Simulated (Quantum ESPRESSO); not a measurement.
# KClO3: valence-band photoemission, part 7 of 11

What would valence photoemission of KClO3 look like, and what sets its shape?

Quantum ESPRESSO 7.5; DFT, PBEsol, plane waves, ultrasoft GBRV pseudopotentials, scalar-relativistic (the session's first sound run).

So far. Step 5 (The base run: bands): The path shows a direct gap of 5.14 eV (valence top at T, conduction bottom at T). Step 6 (With LDA: self-consistent run): At this level the gap is 5.07 eV on the k-mesh of the self-consistent run, which can miss the band edges.

## Step 8: Projected DOS and spectra

Level of this step: DFT, LDA, plane waves, ultrasoft GBRV pseudopotentials, scalar-relativistic (Quantum ESPRESSO).

projwfc.x splits the states by atom and shell, which the spectra need, since each shell has its own cross section.

Contents of projwfc.in:

```
&projwfc
  prefix = 'pes'
  outdir = './tmp'
  filpdos = 'pes'
  ngauss = 0
  degauss = 0.00735
  DeltaE = 0.05
  Emin = -23.6
  Emax = 18.4
/
```

Started as:

```sh
OMP_NUM_THREADS=1 mpirun -n 4 projwfc.x -nk 4 -in projwfc.in > projwfc.out
```

Output:

```text
[banner, memory and clock lines left out]
Program PROJWFC v.7.5 starts

          URL

     ./tmp/pes.save/

     IMPORTANT: XC functional enforced from input :
     Exchange-correlation= PZ
                           (   1   1   0   0   0   0   0)
     Any further DFT definition will be discarded
     Please, verify this is what you really want

     G-vector sticks info

     Check: negative core charge=   -0.000002

     negative rho (up, down):  7.412E-03 0.000E+00

     Gaussian broadening (read from input): ngauss,degauss=   0    0.007350

     Calling projwave ....

  Problem Sizes
  natomwfc =           24
  nbnd     =           31
  nkstot   =          116
  npwx     =         2591
  nkb      =           75

     Atomic states used for projection
     (read from pseudopotential files):

     state #   1: atom   1 (K  ), wfc  1 (l=0 m= 1)
     state #   2: atom   1 (K  ), wfc  2 (l=1 m= 1)
     state #   3: atom   1 (K  ), wfc  2 (l=1 m= 2)
     state #   4: atom   1 (K  ), wfc  2 (l=1 m= 3)
     state #   5: atom   1 (K  ), wfc  3 (l=0 m= 1)
     state #   6: atom   1 (K  ), wfc  4 (l=1 m= 1)
     state #   7: atom   1 (K  ), wfc  4 (l=1 m= 2)
     state #   8: atom   1 (K  ), wfc  4 (l=1 m= 3)
     state #   9: atom   2 (Cl ), wfc  1 (l=0 m= 1)
     state #  10: atom   2 (Cl ), wfc  2 (l=1 m= 1)
     state #  11: atom   2 (Cl ), wfc  2 (l=1 m= 2)
     state #  12: atom   2 (Cl ), wfc  2 (l=1 m= 3)
     state #  13: atom   3 (O  ), wfc  1 (l=0 m= 1)
     state #  14: atom   3 (O  ), wfc  2 (l=1 m= 1)
     state #  15: atom   3 (O  ), wfc  2 (l=1 m= 2)
     state #  16: atom   3 (O  ), wfc  2 (l=1 m= 3)
     state #  17: atom   4 (O  ), wfc  1 (l=0 m= 1)
     state #  18: atom   4 (O  ), wfc  2 (l=1 m= 1)
     state #  19: atom   4 (O  ), wfc  2 (l=1 m= 2)
     state #  20: atom   4 (O  ), wfc  2 (l=1 m= 3)
     state #  21: atom   5 (O  ), wfc  1 (l=0 m= 1)
     state #  22: atom   5 (O  ), wfc  2 (l=1 m= 1)
     state #  23: atom   5 (O  ), wfc  2 (l=1 m= 2)
     state #  24: atom   5 (O  ), wfc  2 (l=1 m= 3)

 k =   0.0000000000  0.0000000000  0.0000000000
==== e(   1) =   -25.46369 eV ====
     psi = 0.987*[#   1]+0.012*[#   5]
    |psi|^2 = 1.000
==== e(   2) =   -22.07135 eV ====
     psi = 0.420*[#   9]+0.109*[#  13]+0.109*[#  17]+0.109*[#  21]+0.083*[#   5]
          +0.040*[#  16]+0.030*[#  19]+0.030*[#  23]+0.026*[#  10]+0.010*[#  20]
          +0.010*[#  24]+0.005*[#  14]+0.005*[#  18]+0.005*[#  22]+0.003*[#   1]

    |psi|^2 = 0.994
==== e(   3) =   -16.84091 eV ====
     psi = 0.231*[#  13]+0.231*[#  17]+0.231*[#  21]+0.119*[#  11]+0.119*[#  12]
          +0.014*[#  16]+0.010*[#  19]+0.010*[#  23]+0.004*[#  20]+0.004*[#  24]
          +0.003*[#  14]+0.003*[#  18]+0.003*[#  22]
    |psi|^2 = 0.986
==== e(   4) =   -16.84091 eV ====
     psi = 0.231*[#  13]+0.231*[#  17]+0.231*[#  21]+0.119*[#  11]+0.119*[#  12]
          +0.014*[#  16]+0.010*[#  19]+0.010*[#  23]+0.004*[#  20]+0.004*[#  24]
          +0.003*[#  14]+0.003*[#  18]+0.003*[#  22]
    |psi|^2 = 0.986
==== e(   5) =    -9.15383 eV ====
     psi = 0.944*[#   2]+0.013*[#   6]+0.008*[#   9]+0.006*[#  13]+0.006*[#  17]
          +0.006*[#  21]+0.005*[#  16]+0.004*[#  19]+0.004*[#  23]+0.002*[#   5]
          +0.001*[#  20]+0.001*[#  24]
    |psi|^2 = 1.000
==== e(   6) =    -9.12233 eV ====
     psi = 0.490*[#   3]+0.490*[#   4]+0.006*[#   7]+0.006*[#   8]+0.002*[#  15]
          +0.002*[#  20]+0.002*[#  24]
    |psi|^2 = 1.000
==== e(   7) =    -9.12233 eV ====
     psi = 0.490*[#   3]+0.490*[#   4]+0.006*[#   7]+0.006*[#   8]+0.002*[#  15]
          +0.002*[#  20]+0.002*[#  24]
    |psi|^2 = 1.000
==== e(   8) =    -8.54547 eV ====
     psi = 0.268*[#   9]+0.144*[#  13]+0.144*[#  17]+0.144*[#  21]+0.066*[#  10]
          +0.041*[#   5]+0.036*[#  16]+0.035*[#   2]+0.027*[#  19]+0.027*[#  23]
          +0.015*[#  14]+0.015*[#  18]+0.015*[#  22]+0.009*[#  20]+0.009*[#  24]
          +0.001*[#   1]+0.001*[#   6]
    |psi|^2 = 0.998
==== e(   9) =    -5.09227 eV ====
     psi = 0.548*[#  10]+0.076*[#  16]+0.057*[#  19]+0.057*[#  23]+0.054*[#   5]
          +0.035*[#  14]+0.035*[#  18]+0.035*[#  22]+0.019*[#  20]+0.019*[#  24]
          +0.018*[#   9]+0.009*[#  13]+0.009*[#  17]+0.009*[#  21]+0.006*[#   2]
          +0.001*[#   1]
    |psi|^2 = 0.990
==== e(  10) =    -4.82411 eV ====
     psi = 0.120*[#  11]+0.120*[#  12]+0.101*[#  16]+0.084*[#  19]+0.084*[#  23]
          +0.078*[#  13]+0.078*[#  17]+0.078*[#  21]+0.052*[#  20]+0.052*[#  24]
          +0.036*[#  15]+0.035*[#  14]+0.035*[#  18]+0.035*[#  22]+0.001*[#   3]
          +0.001*[#   4]
    |psi|^2 = 0.990
==== e(  11) =    -4.82411 eV ====
     psi = 0.120*[#  11]+0.120*[#  12]+0.101*[#  16]+0.084*[#  19]+0.084*[#  23]
          +0.078*[#  13]+0.078*[#  17]+0.078*[#  21]+0.052*[#  20]+0.052*[#  24]
          +0.036*[#  15]+0.035*[#  14]+0.035*[#  18]+0.035*[#  22]+0.001*[#   3]
          +0.001*[#   4]
    |psi|^2 = 0.990
==== e(  12) =    -0.69569 eV ====
     psi = 0.209*[#  15]+0.158*[#  20]+0.158*[#  24]+0.102*[#  14]+0.102*[#  18]
          +0.102*[#  22]+0.056*[#  19]+0.056*[#  23]+0.006*[#  16]+0.001*[#   7]
          +0.001*[#   8]
    |psi|^2 = 0.955
==== e(  13) =    -0.69569 eV ====
     psi = 0.209*[#  15]+0.158*[#  20]+0.158*[#  24]+0.102*[#  14]+0.102*[#  18]
          +0.102*[#  22]+0.056*[#  19]+0.056*[#  23]+0.006*[#  16]+0.001*[#   7]
          +0.001*[#   8]
    |psi|^2 = 0.955
==== e(  14) =     0.34270 eV ====
     psi = 0.140*[#  14]+0.140*[#  18]+0.140*[#  22]+0.139*[#  16]+0.113*[#  19]
          +0.113*[#  23]+0.063*[#  20]+0.063*[#  24]+0.037*[#  15]+0.006*[#  11]
[...]
|psi|^2 = 0.970
==== e(  15) =     0.34270 eV ====
     psi = 0.140*[#  14]+0.140*[#  18]+0.140*[#  22]+0.139*[#  16]+0.113*[#  19]
[...]
|psi|^2 = 0.970
==== e(  16) =     1.07203 eV ====
     psi = 0.252*[#  14]+0.252*[#  18]+0.252*[#  22]+0.067*[#   5]+0.067*[#  10]
          +0.056*[#   9]+0.003*[#  13]+0.003*[#  17]+0.003*[#  21]
    |psi|^2 = 0.958
[...]
psi = 0.332*[#  15]+0.249*[#  20]+0.249*[#  24]+0.083*[#  19]+0.083*[#  23]

[...]
+0.002*[#  24]
[...]
+0.005*[#   8]
[...]
+0.005*[#   8]
[...]
+0.001*[#  17]+0.001*[#  21]
[...]
psi = 0.004*[#   7]+0.004*[#   8]
[...]
psi = 0.004*[#   7]+0.004*[#   8]
[...]
+0.001*[#  17]+0.001*[#  21]+0.001*[#  19]+0.001*[#  23]
[...]
+0.002*[#  18]+0.002*[#  22]
[...]
+0.002*[#  18]+0.002*[#  22]
[...]
+0.001*[#   8]+0.001*[#   3]+0.001*[#   4]
[...]
+0.001*[#   4]+0.001*[#   9]
[...]
+0.003*[#  20]+0.003*[#  24]+0.002*[#  15]
[...]
+0.003*[#  20]+0.003*[#  24]+0.002*[#   9]+0.002*[#  15]
[...]
+0.003*[#   6]+0.001*[#   7]+0.001*[#   8]
[...]
+0.004*[#   8]
[...]
+0.002*[#   8]+0.002*[#  13]+0.002*[#  17]+0.002*[#  21]
[...]
+0.001*[#  14]+0.001*[#  18]+0.001*[#  22]
[...]
psi = 0.013*[#   7]+0.013*[#   8]
[...]
+0.002*[#  23]+0.001*[#  11]+0.001*[#  12]
[...]
+0.001*[#  17]+0.001*[#  18]+0.001*[#  21]+0.001*[#  22]
[...]
+0.002*[#  18]+0.002*[#  22]+0.001*[#  20]+0.001*[#  24]
[...]
+0.001*[#  12]
[...]
+0.002*[#   5]+0.001*[#  20]+0.001*[#  24]
[...]
k =   0.0000000000 -0.1796114408  0.0994995440
[...]
+0.005*[#  18]+0.005*[#  22]+0.003*[#   1]
[...]
+0.001*[#   7]+0.001*[#   8]
[...]
+0.003*[#  14]+0.003*[#  18]+0.003*[#  22]
[...]
+0.001*[#  15]
[...]
+0.001*[#  20]+0.001*[#  24]
[...]
+0.001*[#   8]
[...]
+0.006*[#  15]+0.002*[#   3]+0.002*[#   4]
[...]
+0.035*[#  14]+0.035*[#  18]+0.035*[#  22]+0.034*[#  15]
[...]
+0.002*[#   8]+0.001*[#   3]+0.001*[#   4]
[...]
+0.001*[#  10]+0.001*[#  13]+0.001*[#  17]+0.001*[#  21]
[...]
+0.006*[#  12]+0.004*[#   7]+0.004*[#   8]
[...]
+0.016*[#   6]+0.004*[#   7]+0.004*[#   8]+0.004*[#  10]
[...]
+0.001*[#  18]+0.001*[#  22]
[...]
+0.001*[#  19]+0.001*[#  23]
[...]
k =   0.0000000000 -0.2694171612  0.1492493161
[...]
+0.002*[#   7]+0.002*[#   8]
[...]
+0.002*[#   8]+0.001*[#   9]
[...]
+0.007*[#  20]+0.007*[#  24]+0.003*[#   7]+0.003*[#   8]
[...]
+0.035*[#  14]+0.035*[#  18]+0.035*[#  22]+0.032*[#  15]
[...]
+0.002*[#  11]+0.002*[#  12]+0.001*[#  10]+0.001*[#   6]
[...]
+0.002*[#  10]+0.002*[#  13]+0.002*[#  17]+0.002*[#  21]
[...]
k =   0.0000000000 -0.3592228817  0.1989990881
[...]
+0.006*[#  24]+0.005*[#   5]+0.002*[#   7]+0.002*[#   8]
[...]
+0.036*[#  14]+0.036*[#  18]+0.036*[#  22]+0.031*[#  15]
[...]
k =   0.0000000000  0.4490286021 -0.2487488601
[...]
psi = 0.996*[#   1]+0.001*[#   5]
[...]
k =  -0.0777740353 -0.0449028602  0.0994995440
[...]
k =  -0.0777740353 -0.1347085806  0.1492493161
[...]
k =  -0.0777740353 -0.2245143010  0.1989990881
[...]
psi = 0.974*[#   1]+0.017*[#   6]+0.004*[#   7]+0.004*[#   8]
[...]
k =  -0.0777740353 -0.3143200214  0.2487488601
[...]
psi = 0.982*[#   1]+0.011*[#   6]+0.002*[#   7]+0.002*[#   8]
[...]
k =  -0.0777740353  0.4939314623 -0.1989990881
[...]
psi = 0.987*[#   1]+0.004*[#   6]+0.003*[#   7]+0.003*[#   8]
[...]
+0.097*[#  23]+0
[... cut ...]
02*[#  16]+0.002*[#   7]
[...]
+0.003*[#  14]+0.003*[#  18]+0.003*[#  22]+0.002*[#  15]
[...]
+0.004*[#   1]+0.002*[#  14]+0.002*[#  18]+0.002*[#  22]
[...]
+0.001*[#  14]+0.001*[#  18]+0.001*[#  22]
[...]
+0.002*[#  23]+0.002*[#  24]
[...]
+0.002*[#  15]+0.002*[#  10]
[...]
+0.004*[#  12]+0.001*[#  13]+0.001*[#  17]+0.001*[#  21]
[...]
k =   0.6221922822  0.3592228817 -0.3482484042
[...]
+0.001*[#   6]+0.001*[#   9]+0.001*[#  19]+0.001*[#  23]
[...]
+0.002*[#  19]+0.002*[#  23]+0.001*[#  16]
[...]
+0.001*[#   3]+0.001*[#   4]+0.001*[#   5]
[...]
+0.006*[#   8]+0.002*[#   3]+0.002*[#   4]
[...]
+0.011*[#  12]+0.005*[#   7]+0.005*[#   8]
[...]
+0.001*[#   1]
[...]
+0.001*[#  15]
[...]
+0.002*[#  21]+0.002*[#  24]
[...]
+0.002*[#  18]+0.002*[#  22]
[...]
+0.004*[#  20]+0.004*[#  24]+0.003*[#  15]+0.003*[#   9]
[...]
psi = 0.016*[#   7]+0.016*[#   8]
[...]
+0.002*[#  13]+0.002*[#  17]+0.002*[#  21]
[...]
+0.002*[#  22]
[...]
+0.001*[#  12]
[...]
+0.001*[#  11]+0.001*[#  12]+0.001*[#  15]
[...]
+0.004*[#  11]+0.004*[#  12]
[...]
k =   0.6221922822  0.2694171612 -0.2984986321
[...]
+0.004*[#   8]
[...]
+0.003*[#  22]
[...]
+0.003*[#  22]
[...]
+0.004*[#  20]+0.004*[#  24]+0.003*[#   7]+0.003*[#   8]
[...]
+0.002*[#  24]+0.001*[#   9]
[...]
+0.002*[#  24]+0.002*[#  19]+0.002*[#  23]+0.001*[#  16]
[...]
|psi|^2 = 0.999
==== e(   9) =    -4.82349 eV ====
     psi = 0.354*[#  10]+0.089*[#  16]+0.068*[#  19]+0.068*[#  23]+0.048*[#  14]
[...]
+0.003*[#   4]+0.002*[#   9]
    |psi|^2 = 0.986
==== e(  10) =    -4.47739 eV ====
     psi = 0.106*[#  16]+0.091*[#  10]+0.089*[#  11]+0.089*[#  12]+0.087*[#  19]
[...]
|psi|^2 = 0.989
==== e(  11) =    -4.37619 eV ====
     psi = 0.116*[#  16]+0.106*[#  11]+0.106*[#  12]+0.096*[#  19]+0.096*[#  23]
[...]
+0.004*[#   8]+0.002*[#  10]+0.002*[#   3]+0.002*[#   4]
    |psi|^2 = 0.987
==== e(  12) =    -1.07859 eV ====
     psi = 0.206*[#  15]+0.158*[#  20]+0.158*[#  24]+0.081*[#  14]+0.081*[#  18]
          +0.081*[#  22]+0.062*[#  19]+0.062*[#  23]+0.019*[#   5]+0.015*[#  16]
          +0.012*[#   7]+0.012*[#   8]+0.005*[#   6]+0.003*[#   3]+0.003*[#   4]

    |psi|^2 = 0.961
==== e(  13) =    -0.95682 eV ====
     psi = 0.209*[#  15]+0.161*[#  20]+0.161*[#  24]+0.078*[#  14]+0.078*[#  18]
          +0.078*[#  22]+0.064*[#  19]+0.064*[#  23]+0.018*[#   7]+0.018*[#   8]
          +0.016*[#  16]+0.004*[#   3]+0.004*[#   4]+0.001*[#  11]+0.001*[#  12]

    |psi|^2 = 0.958
==== e(  14) =     0.46248 eV ====
     psi = 0.163*[#  14]+0.163*[#  18]+0.163*[#  22]+0.112*[#  16]+0.091*[#  19]
          +0.091*[#  23]+0.047*[#  20]+0.047*[#  24]+0.026*[#  15]+0.020*[#   6]
          +0.011*[#  11]+0.011*[#  12]+0.005*[#   5]+0.005*[#  10]+0.004*[#   2]
          +0.004*[#   7]+0.004*[#   8]+0.002*[#   9]+0.001*[#  13]+0.001*[#  17]
          +0.001*[#  21]
    |psi|^2 = 0.974
==== e(  15) =     0.59405 eV ====
     psi = 0.169*[#  14]+0.169*[#  18]+0.169*[#  22]+0.116*[#  16]+0.094*[#  19]
          +0.094*[#  23]+0.049*[#  20]+0.049*[#  24]+0.027*[#  15]+0.011*[#  11]
          +0.011*[#  12]+0.006*[#   7]+0.006*[#   8]
    |psi|^2 = 0.972
==== e(  16) =     1.40866 eV ====
     psi = 0.325*[#  15]+0.244*[#  20]+0.244*[#  24]+0.082*[#  19]+0.082*[#  23]
          +0.004*[#  14]+0.004*[#  18]+0.004*[#  22]+0.001*[#
```

Run time: 2 s. Hardware: 4 MPI ranks of Arm Neoverse V1, shared host; 8.2 s of CPU time.

Numbers from this step:

```
gap from the DOS mesh                          : 5.071 eV
share of occupied states in no projected shell : 0.0142 of the occupied states in the window
```

The two runs compared:

```csv
quantity,this run,base run,difference
gap from the DOS mesh (eV),5.071,5.141,-0.0700
```

The two runs differ clearly in the gap from the DOS mesh: 5.07 eV against 5.14 eV.

[end of part 7 of 11]

[Logs are printed without paths, hosts, clocks, repeated set-up lines and the standing remarks that a program may print on its own settings, such as how far it seeks lower states.]

[Hosts, paths, dates, database ids (printed as entryN), source tags and the programs' standing remarks are cut or masked in the printed files.]

[Maps of the electrostatic potential energy from the unnamed code leave out the sawtooth potential of an applied field or a dipole correction, so their vacuum need not be flat; work functions include it.]

[Peak lists hold at most the 14 tallest peaks of each spectrum; further lines can be left out.]
